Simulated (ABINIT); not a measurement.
Planning a run of ABINIT 10.8.3 on SrAlSiH (P3m1). The input:

```
acell 3*1.0 Angstrom
rprim 
  4.229390707967 0.000000000008 0.000000000000
  -2.114695353990 3.662759795625 0.000000000000
  0.000000000000 0.000000000000 4.964784000000
ntypat 4
znucl 38 13 14 1
natom 4
typat 1 2 3 4
xred 
  0.000000000000 0.000000000000 0.000185000000
  0.666666666667 0.333333333333 0.460426000000
  0.333333333333 0.666666666667 0.554735000000
  0.666666666667 0.333333333333 0.107654000000
pp_dirpath "pseudos"
pseudos "Sr.upf, Al.upf, Si.upf, H.upf"
ecut 31
ngkpt 3 3 2
nshiftk 1
shiftk 0 0 0
kptopt 1
chksymbreak 0
istwfk *1
occopt 1
irdwfk 1
optdriver 4
nband 102
gwcalctyp 10
ecutsigx 31
symsigma 1
nkptgw 6
kptgw 
  0.0000000000 0.0000000000 0.0000000000
  0.3333333333 0.0000000000 0.0000000000
  0.3333333333 0.3333333333 0.0000000000
  0.0000000000 0.0000000000 0.5000000000
  0.3333333333 0.0000000000 0.5000000000
  0.3333333333 0.3333333333 0.5000000000
bdgw 
  1 14
  1 14
  1 14
  1 14
  1 14
  1 14
ecuteps 4.8
irdscr 1
ppmodel 1
indata_prefix "in"
outdata_prefix "out"
tmpdata_prefix "tmp"
```

```sh
OMP_NUM_THREADS=1 mpirun -n 4 abinit run.abi > log
```

Q: How long will it take on 4 MPI ranks of Arm Neoverse V2, shared host, and how much memory?

It took 46 s; on shared hardware allow 23 s to 92 s. Peak host memory was 0.91 GiB.

[Paths, hosts, dates, memory and timing lines, banners, echoed tables and standing remarks are left out of the program output.]

[Logs are printed without paths, hosts, clocks, repeated set-up lines and the standing remarks that a program may print on its own settings, such as how far it seeks lower states.]

[Runs of the session that timed out or met a known fault of the program may be left out.]

[Hosts, paths, dates, database ids (printed as entryN), source tags and the programs' standing remarks are cut or masked in the printed files.]

[G0W0 gaps are taken among the corrected bands and points alone; a level outside them can change the order at an edge.]

[Where the unnamed code stands beside ABINIT at settings called matched, ABINIT's density can come from a denser mesh and the files from another edition; pairs whose starting gaps differed by over 0.03 eV were left out, so agreement reads better than it is.]
